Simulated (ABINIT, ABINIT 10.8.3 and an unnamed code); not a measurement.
# CaC2 (Immm): one GW calculation in two programs

At matched settings, how closely do two programs agree for CaC2 (Immm)?

Method: PBEsol and many-body steps on it, plane waves, in ABINIT 10.8.3 and the unnamed code.

**1. Starting point**

It takes space group Immm (No. 71, orthorhombic). The conventional cell has a = 3.790 Å, b = 4.887 Å, c = 5.360 Å, α = 90.00°, β = 90.00°, γ = 90.00°. Ca has 8 C at 2.62 to 2.75 Å nearest. Nearest to C lie 1 C at 1.26 Å and 4 Ca at 2.62 to 2.75 Å. Farther neighbours are not listed.

The cell and positions are those that the Materials Project relaxed with its own functionals (PBE, PBE+U or r2SCAN), kept fixed.

**2. Empty states on the mesh, 4×4×4 mesh, 97 bands**

This step: ABINIT 10.8.3; DFT, PBEsol, plane waves, norm-conserving pseudopotentials.

The sums over transitions need many empty states on a uniform mesh; this step solves for them.

File run.abi:

```
acell 3*1.0 Angstrom
rprim 
  -1.894876555000 2.443261230000 2.680131180000
  1.894876555000 -2.443261230000 2.680131180000
  1.894876555000 2.443261230000 -2.680131180000
ntypat 2
znucl 20 6
natom 3
typat 1 2 2
xred 
  0.000000000000 0.000000000000 0.000000000000
  0.371239070000 0.500000000000 0.871239070000
  0.628760930000 0.500000000000 0.128760930000
pp_dirpath "pseudos"
pseudos "Ca.upf, C.upf"
ecut 37
ngkpt 4 4 4
nshiftk 1
shiftk 0 0 0
kptopt 1
chksymbreak 0
iscf -2
irdden 1
istwfk *1
nband 97
nbdbuf 8
tolwfr 1e-09
nstep 60
prtvol 0
indata_prefix "in"
outdata_prefix "out"
tmpdata_prefix "tmp"
```

On the command line:

```
OMP_NUM_THREADS=1 mpirun -n 4 abinit run.abi > log
```

Numbers of over 12 decimals in the logs are rounded to 6 here.

Log:

```text
.Version 10.8.3 of ABINIT. v10.8.2 released Aug 2026.

 Symmetries : space group Im m m (# 71); Bravais oI (body-center ortho.)
[... echo of the input left out ...]
== DATASET  1 ==================================================================
-   mpi_nproc: 4, omp_nthreads: 1 (-1 if OMP is not activated)

--- !DatasetInfo
iteration_state: {dtset: 1, }
dimensions: {natom: 3, nkpt: 18, mband: 97, nsppol: 1, nspinor: 1, nspden: 1, mpw: 3625, }
cutoff_energies: {ecut:  37.0, pawecutdg:  -1.0, }
[...]
2.58818    2.62085    2.62854    2.65537    2.65583    2.71556    2.74883    2.77121
   2.83865    2.84762    2.87535    2.88689    2.92235    2.92875    2.95755    2.98851
   3.01067
 prteigrs : prtvol=0 or 1, do not print more k-points.

== END DATASET(S) ==============================================================
================================================================================

 -outvars: echo values of variables after computation  --------
            nband          97
             nkpt          18
          spgroup          71
 [... the other variables as echoed above ...]

 Calculation completed.
```

It took 49 s on 4 MPI ranks of Arm Neoverse V1, shared host; peak memory 0.36 GiB.

This step gave:

| Property | Result |
| --- | --- |
| gap | 2.291 eV |
| k of the valence top | 0.25, -0.25, 0.25 |
| k of the conduction bottom | 0, 0, 0 |
| least direct gap | 2.601 eV |
| k points computed | 18 |
| lowest point of the top converged band, above the valence top | 68.2233 eV |

On this mesh the gap is 2.291 eV.

The density comes from a self-consistent run that is not shown.

**3. Screening, 4×4×4 mesh, 41 bands, screening to 114.3 eV**

The RPA dielectric matrix is built and inverted for each q.

This step: RPA screening on PBEsol, plane waves, norm-conserving pseudopotentials.

Edit run.abi of step 2 so:

```diff
@@ -21,10 +21,11 @@
 chksymbreak 0
-iscf -2
-irdden 1
 istwfk *1
-nband 97
-nbdbuf 8
-tolwfr 1e-09
-nstep 60
-prtvol 0
+occopt 1
+irdwfk 1
+optdriver 3
+nband 41
+ecuteps 4.2
+inclvkb 2
+awtr 1
+symchi 1
 indata_prefix "in"
```

Log:

```text
.Version 10.8.3 of ABINIT. v10.8.2 released Aug 2026.

 Symmetries : space group Im m m (# 71); Bravais oI (body-center ortho.)
[... echo of the input left out ...]
== DATASET  1 ==================================================================
-   mpi_nproc: 4, omp_nthreads: 1 (-1 if OMP is not activated)

--- !DatasetInfo
iteration_state: {dtset: 1, }
dimensions: {natom: 3, nkpt: 18, mband: 41, nsppol: 1, nspinor: 1, nspden: 1, mpw: 3625, }
cutoff_energies: {ecut:  37.0, pawecutdg:  -1.0, }
electrons: {nelect:   1.80000000E+01, charge:   0.00000000E+00, occopt:   1.00000000E+00, tsmear:   1.00000000E-02, }

 SCREENING: Calculation of the susceptibility and dielectric matrices

 Based on a program developped by R.W. Godby, V. Olevano, G. Onida, and L. Reining.
 Incorporated in ABINIT by V. Olevano, G.-M. Rignanese, and M. Torrent.
.Using double precision arithmetic ; gwpc =  8

[... cell and pseudopotentials left out ...]
--------------------------------------------------------------------------------

 ==== K-mesh for the wavefunctions ====
 Number of points in the irreducible wedge :    18
[... list of points left out ...]
 Together with  8 symmetry operations and time-reversal symmetry
 yields    64 points in the full Brillouin Zone.

 ==== Q-mesh for the screening function ====
 Number of points in the irreducible wedge :    18
[... list of points left out ...]
 Together with  8 symmetry operations and time-reversal symmetry
 yields    64 points in the full Brillouin Zone.

 setmesh: FFT mesh size selected  =    45x   45x   45
          total number of points  =        91125

 vcoul_init : cutoff-mode = AUXILIARY_FUNCTION
 q-points for optical limit:   1
     1)      0.000010    0.000020    0.000030

- screening: taking advantage of time-reversal symmetry
- Maximum band index for partially occupied states nbvw = 9
- Remaining bands to be divided among processors   nbcw = 32
- Number of bands treated by each node ~8

 Number of electrons calculated from density =   18.0000; Expected =   18.0000
 average of density, n =  0.053741
 r_s =    1.6439
 omega_plasma =   22.3620 [eV]

 calculating chi0 at frequencies [eV] :
  1    0.000000E+00    0.000000E+00
  2    0.000000E+00    2.236197E+01

--------------------------------------------------------------------------------
  q-point number  1        q = ( 0.000000, 0.000000, 0.000000) [r.l.u.]
--------------------------------------------------------------------------------
[... chi0 elements left out ...]
 For q-point:  0.000010 0.000020 0.000030
  dielectric constant =   3.6183
  dielectric constant without local fields =   4.3421

  Average fulfillment of the sum rule on Im[epsilon] for q-point    1 :     48.06  [%]
[... wings left out ...]
  q-point number  2        q = ( 0.250000, 0.000000, 0.000000) [r.l.u.]
--------------------------------------------------------------------------------
[... chi0 elements left out ...]
  Average fulfillment of the sum rule on Im[epsilon] for q-point    2 :     68.01  [%]

 [... 16 further q-points ...]
```

It took 86 s on 4 MPI ranks; peak memory 2.1 GiB; 5.8 min of CPU time.

Numbers from this step:

| Quantity | Value |
| --- | --- |
| ε∞ with local fields, on this mesh, along the program's q direction | 3.618 |
| the same without local fields | 4.342 |
| plasma frequency | 22.36 eV |
| plane waves in the screening matrix | 139 |

Local fields lower ε∞ by 17 %. On a Γ-centred mesh this coarse the value itself is usually too large, while a short band sum pulls it down.

**4. ABINIT, norm-conserving, Godby-Needs plasmon pole**

The self-energy is evaluated for the states that the input lists, and the levels follow from it, in one-shot runs by the linearised quasiparticle equation.

This step: G0W0 on PBEsol, plane waves, norm-conserving pseudopotentials.

Edit run.abi of step 3 so:

```diff
@@ -24,8 +24,17 @@
 irdwfk 1
-optdriver 3
+optdriver 4
 nband 41
+gwcalctyp 0
+ecutsigx 37
+symsigma 1
+nkptgw 2
+kptgw 
+  0.2500000000 -0.2500000000 0.2500000000
+  0.0000000000 0.0000000000 0.0000000000
+bdgw 
+  8 11
+  8 11
 ecuteps 4.2
-inclvkb 2
-awtr 1
-symchi 1
+irdscr 1
+ppmodel 1
 indata_prefix "in"
```

Log:

```text
.Version 10.8.3 of ABINIT. v10.8.2 released Aug 2026.

 Symmetries : space group Im m m (# 71); Bravais oI (body-center ortho.)
[... echo of the input left out ...]
== DATASET  1 ==================================================================
-   mpi_nproc: 4, omp_nthreads: 1 (-1 if OMP is not activated)

--- !DatasetInfo
iteration_state: {dtset: 1, }
dimensions: {natom: 3, nkpt: 18, mband: 41, nsppol: 1, nspinor: 1, nspden: 1, mpw: 3625, }
cutoff_energies: {ecut:  37.0, pawecutdg:  -1.0, }
electrons: {nelect:   1.80000000E+01, charge:   0.00000000E+00, occopt:   1.00000000E+00, tsmear:   1.00000000E-02, }

 SIGMA: Calculation of the GW corrections

 Based on a program developped by R.W. Godby, V. Olevano, G. Onida, and L. Reining.
 Incorporated in ABINIT by V. Olevano, G.-M. Rignanese, and M. Torrent.
.Using double precision arithmetic ; gwpc =  8

[... cell and pseudopotentials left out ...]
--------------------------------------------------------------------------------

 ==== K-mesh for the wavefunctions ====
 Number of points in the irreducible wedge :    18
[... list of points left out ...]
 Together with  8 symmetry operations and time-reversal symmetry
 yields    64 points in the full Brillouin Zone.

 ==== Q-mesh for screening function ====
 Number of points in the irreducible wedge :    18
[... list of points left out ...]
 Together with  8 symmetry operations and time-reversal symmetry
 yields    64 points in the full Brillouin Zone.

 vcoul_init : cutoff-mode = AUXILIARY_FUNCTION
 q-points for optical limit:   1
     1)      0.000010    0.000020    0.000030
 setmesh: FFT mesh size selected  =    72x   72x   72
          total number of points  =       373248

 Number of electrons calculated from density =   18.0000; Expected =   18.0000
 average of density, n =  0.053741
 r_s =    1.6439
 omega_plasma =   22.3620 [eV]

 === KS Band Gaps ===
  >>>> For spin  1
   Minimum direct gap =   2.6016 [eV], located at k-point      :   0.0000  0.0000  0.0000
   Fundamental gap    =   2.2910 [eV], Top of valence bands at :   0.2500 -0.2500  0.2500
                                       Bottom of conduction at :   0.0000  0.0000  0.0000
 SIGMA fundamental parameters:
 PLASMON POLE MODEL  1
 number of plane-waves for SigmaX                 3625
 number of plane-waves for SigmaC and W            139
 number of plane-waves for wavefunctions          3625
 number of bands                                    41
 number of independent spin polarizations            1
 number of spinorial components                      1
 number of k-points in IBZ                          18
 number of q-points in IBZ                          18
 number of symmetry operations                       8
 number of k-points in BZ                           64
 number of q-points in BZ                           64
 number of frequencies for dSigma/dE                 9
 frequency step for dSigma/dE [eV]                0.25
 number of omega for Sigma on real axis              0
 max omega for Sigma on real axis  [eV]           0.00
 zcut for avoiding poles [eV]                     0.10

 EPSILON^-1 parameters (SCR file):
 dimension of the eps^-1 matrix on file            139
 dimension of the eps^-1 matrix used               139
 number of plane-waves for wavefunctions          3625
 number of bands                                    41
 number of q-points in IBZ                          18
 number of frequencies                               2
 number of real frequencies                          1
 number of imag frequencies                          1

 matrix elements of self-energy operator (all in [eV])

 Perturbative Calculation

--- !SelfEnergy_ee
iteration_state: {dtset: 1, }
kpoint     : [   0.250,   -0.250,    0.250, ]
spin       : 1
KS_gap     :    4.080
QP_gap     :    6.353
Delta_QP_KS:    2.272
data: !SigmaeeData |
     Band     E0 <VxcDFT>   SigX SigC(E0)      Z dSigC/dE  Sig(E)    E-E0       E
        8   1.521 -13.476 -16.450   2.256   0.785  -0.275 -14.039  -0.564   0.957
        9   2.476 -14.677 -18.791   3.478   0.780  -0.283 -15.173  -0.496   1.980
       10   6.557 -12.439  -7.022  -3.223   0.809  -0.235 -10.663   1.776   8.333
       11   7.757 -12.430  -6.023  -3.859   0.820  -0.219 -10.340   2.090   9.847

--- !SelfEnergy_ee
iteration_state: {dtset: 1, }
kpoint     : [   0.000,    0.000,    0.000, ]
spin       : 1
KS_gap     :    2.602
QP_gap     :    4.774
Delta_QP_KS:    2.172
data: !SigmaeeData |
     Band     E0 <VxcDFT>   SigX SigC(E0)      Z dSigC/dE  Sig(E)    E-E0       E
        8   1.909 -13.995 -16.826   2.134   0.788  -0.269 -14.545  -0.550   1.359
        9   2.166 -13.899 -16.676   2.104   0.787  -0.271 -14.428  -0.529   1.637
       10   4.767 -11.381  -6.486  -2.888   0.819  -0.222  -9.738   1.643   6.410
       11   6.030 -13.053  -7.651  -2.948   0.813  -0.230 -11.057   1.996   8.026

== END DATASET(S) ==============================================================
================================================================================

 -outvars: echo values of variables after computation  --------
           etotal      0.0000000000E+00
            nband          41
             nkpt          18
          spgroup          71
 [... the other variables as echoed above ...]

 Calculation completed.
```

Wall time 13 s (4 MPI ranks); peak memory 1.9 GiB.

Numbers from this step:

```
G0W0 gap on the points computed              : 4.43 eV
starting gap on the mesh                     : 2.291 eV
k of the valence top                         : 0.25, -0.25, 0.25
k of the conduction bottom                   : 0, 0, 0
Z at the valence top                         : 0.78
Z at the conduction bottom                   : 0.819
least direct G0W0 gap on the computed points : 4.773 eV
```

The gap on the mesh goes from 2.29 eV to 4.43 eV, a correction of +2.14 eV.

**5. Screening, 4×4×4 mesh, 41 bands, screening to 114.3 eV**

This step: RPA screening on PBEsol, plane waves, norm-conserving pseudopotentials.

Edit run.abi of step 4 so:

```diff
@@ -24,17 +24,14 @@
 irdwfk 1
-optdriver 4
+optdriver 3
 nband 41
-gwcalctyp 0
-ecutsigx 37
-symsigma 1
-nkptgw 2
-kptgw 
-  0.2500000000 -0.2500000000 0.2500000000
-  0.0000000000 0.0000000000 0.0000000000
-bdgw 
-  8 11
-  8 11
 ecuteps 4.2
-irdscr 1
-ppmodel 1
+inclvkb 2
+awtr 1
+symchi 1
+gwcalctyp 2
+nfreqre 16
+freqremax 40 eV
+nfreqim 8
+spmeth 1
+nomegasf 120
 indata_prefix "in"
```

Log:

```text
.Version 10.8.3 of ABINIT. v10.8.2 released Aug 2026.

 Symmetries : space group Im m m (# 71); Bravais oI (body-center ortho.)
[... echo of the input left out ...]
== DATASET  1 ==================================================================
-   mpi_nproc: 4, omp_nthreads: 1 (-1 if OMP is not activated)

--- !DatasetInfo
iteration_state: {dtset: 1, }
dimensions: {natom: 3, nkpt: 18, mband: 41, nsppol: 1, nspinor: 1, nspden: 1, mpw: 3625, }
cutoff_energies: {ecut:  37.0, pawecutdg:  -1.0, }
electrons: {nelect:   1.80000000E+01, charge:   0.00000000E+00, occopt:   1.00000000E+00, tsmear:   1.00000000E-02, }

 SCREENING: Calculation of the susceptibility and dielectric matrices

 Based on a program developped by R.W. Godby, V. Olevano, G. Onida, and L. Reining.
 Incorporated in ABINIT by V. Olevano, G.-M. Rignanese, and M. Torrent.
.Using double precision arithmetic ; gwpc =  8

[... cell and pseudopotentials left out ...]
--------------------------------------------------------------------------------

 ==== K-mesh for the wavefunctions ====
 Number of points in the irreducible wedge :    18
[... list of points left out ...]
 Together with  8 symmetry operations and time-reversal symmetry
 yields    64 points in the full Brillouin Zone.

 ==== Q-mesh for the screening function ====
 Number of points in the irreducible wedge :    18
[... list of points left out ...]
 Together with  8 symmetry operations and time-reversal symmetry
 yields    64 points in the full Brillouin Zone.

 setmesh: FFT mesh size selected  =    45x   45x   45
          total number of points  =        91125

 vcoul_init : cutoff-mode = AUXILIARY_FUNCTION
 q-points for optical limit:   1
     1)      0.000010    0.000020    0.000030

- screening: taking advantage of time-reversal symmetry
- Maximum band index for partially occupied states nbvw = 9
- Remaining bands to be divided among processors   nbcw = 32
- Number of bands treated by each node ~8

 Number of electrons calculated from density =   18.0000; Expected =   18.0000
 average of density, n =  0.053741
 r_s =    1.6439
 omega_plasma =   22.3620 [eV]

 calculating chi0 at frequencies [eV] :
  1    0.000000E+00    0.000000E+00
  2    2.666667E+00    0.000000E+00
  3    5.333333E+00    0.000000E+00
[...]
23    0.000000E+00    5.695205E+01
 24    0.000000E+00    8.018911E+01

--------------------------------------------------------------------------------
  q-point number  1        q = ( 0.000000, 0.000000, 0.000000) [r.l.u.]
--------------------------------------------------------------------------------
[... chi0 elements left out ...]
  [... further frequencies ...]

 No. of calculated frequencies >  15, stop printing
 For q-point:  0.000010 0.000020 0.000030
  dielectric constant =   3.6269
  dielectric constant without local fields =   4.3546

  Average fulfillment of the sum rule on Im[epsilon] for q-point    1 :     48.06  [%]
[... wings left out ...]
  q-point number  2        q = ( 0.250000, 0.000000, 0.000000) [r.l.u.]
--------------------------------------------------------------------------------
[... chi0 elements left out ...]
  [... further frequencies ...]

 No. of calculated frequencies >  15, stop printing
  Average fulfillment of the sum rule on Im[epsilon] for q-point    2 :     68.01  [%]

 [... 16 further q-points ...]
```

Wall time 94 s (4 MPI ranks); peak memory 2.3 GiB.

This step gave:

| Property | Result |
| --- | --- |
| ε∞ with local fields, on this mesh, along the program's q direction | 3.627 |
| the same without local fields | 4.355 |
| plasma frequency | 22.36 eV |
| plane waves in the screening matrix | 139 |

(Part 1 of 2 ends here.)

[Paths, hosts, dates, memory and timing lines, banners, echoed tables and standing remarks are left out of the program output.]

[Logs are printed without paths, hosts, clocks, repeated set-up lines and the standing remarks that a program may print on its own settings, such as how far it seeks lower states.]

[Runs of the session that timed out or met a known fault of the program may be left out.]

[Hosts, paths, dates, database ids (printed as entryN), source tags and the programs' standing remarks are cut or masked in the printed files.]

[G0W0 gaps are taken among the corrected bands and points alone; a level outside them can change the order at an edge.]

[Where the unnamed code stands beside ABINIT at settings called matched, ABINIT's density can come from a denser mesh and the files from another edition; pairs whose starting gaps differed by over 0.03 eV were left out, so agreement reads better than it is.]
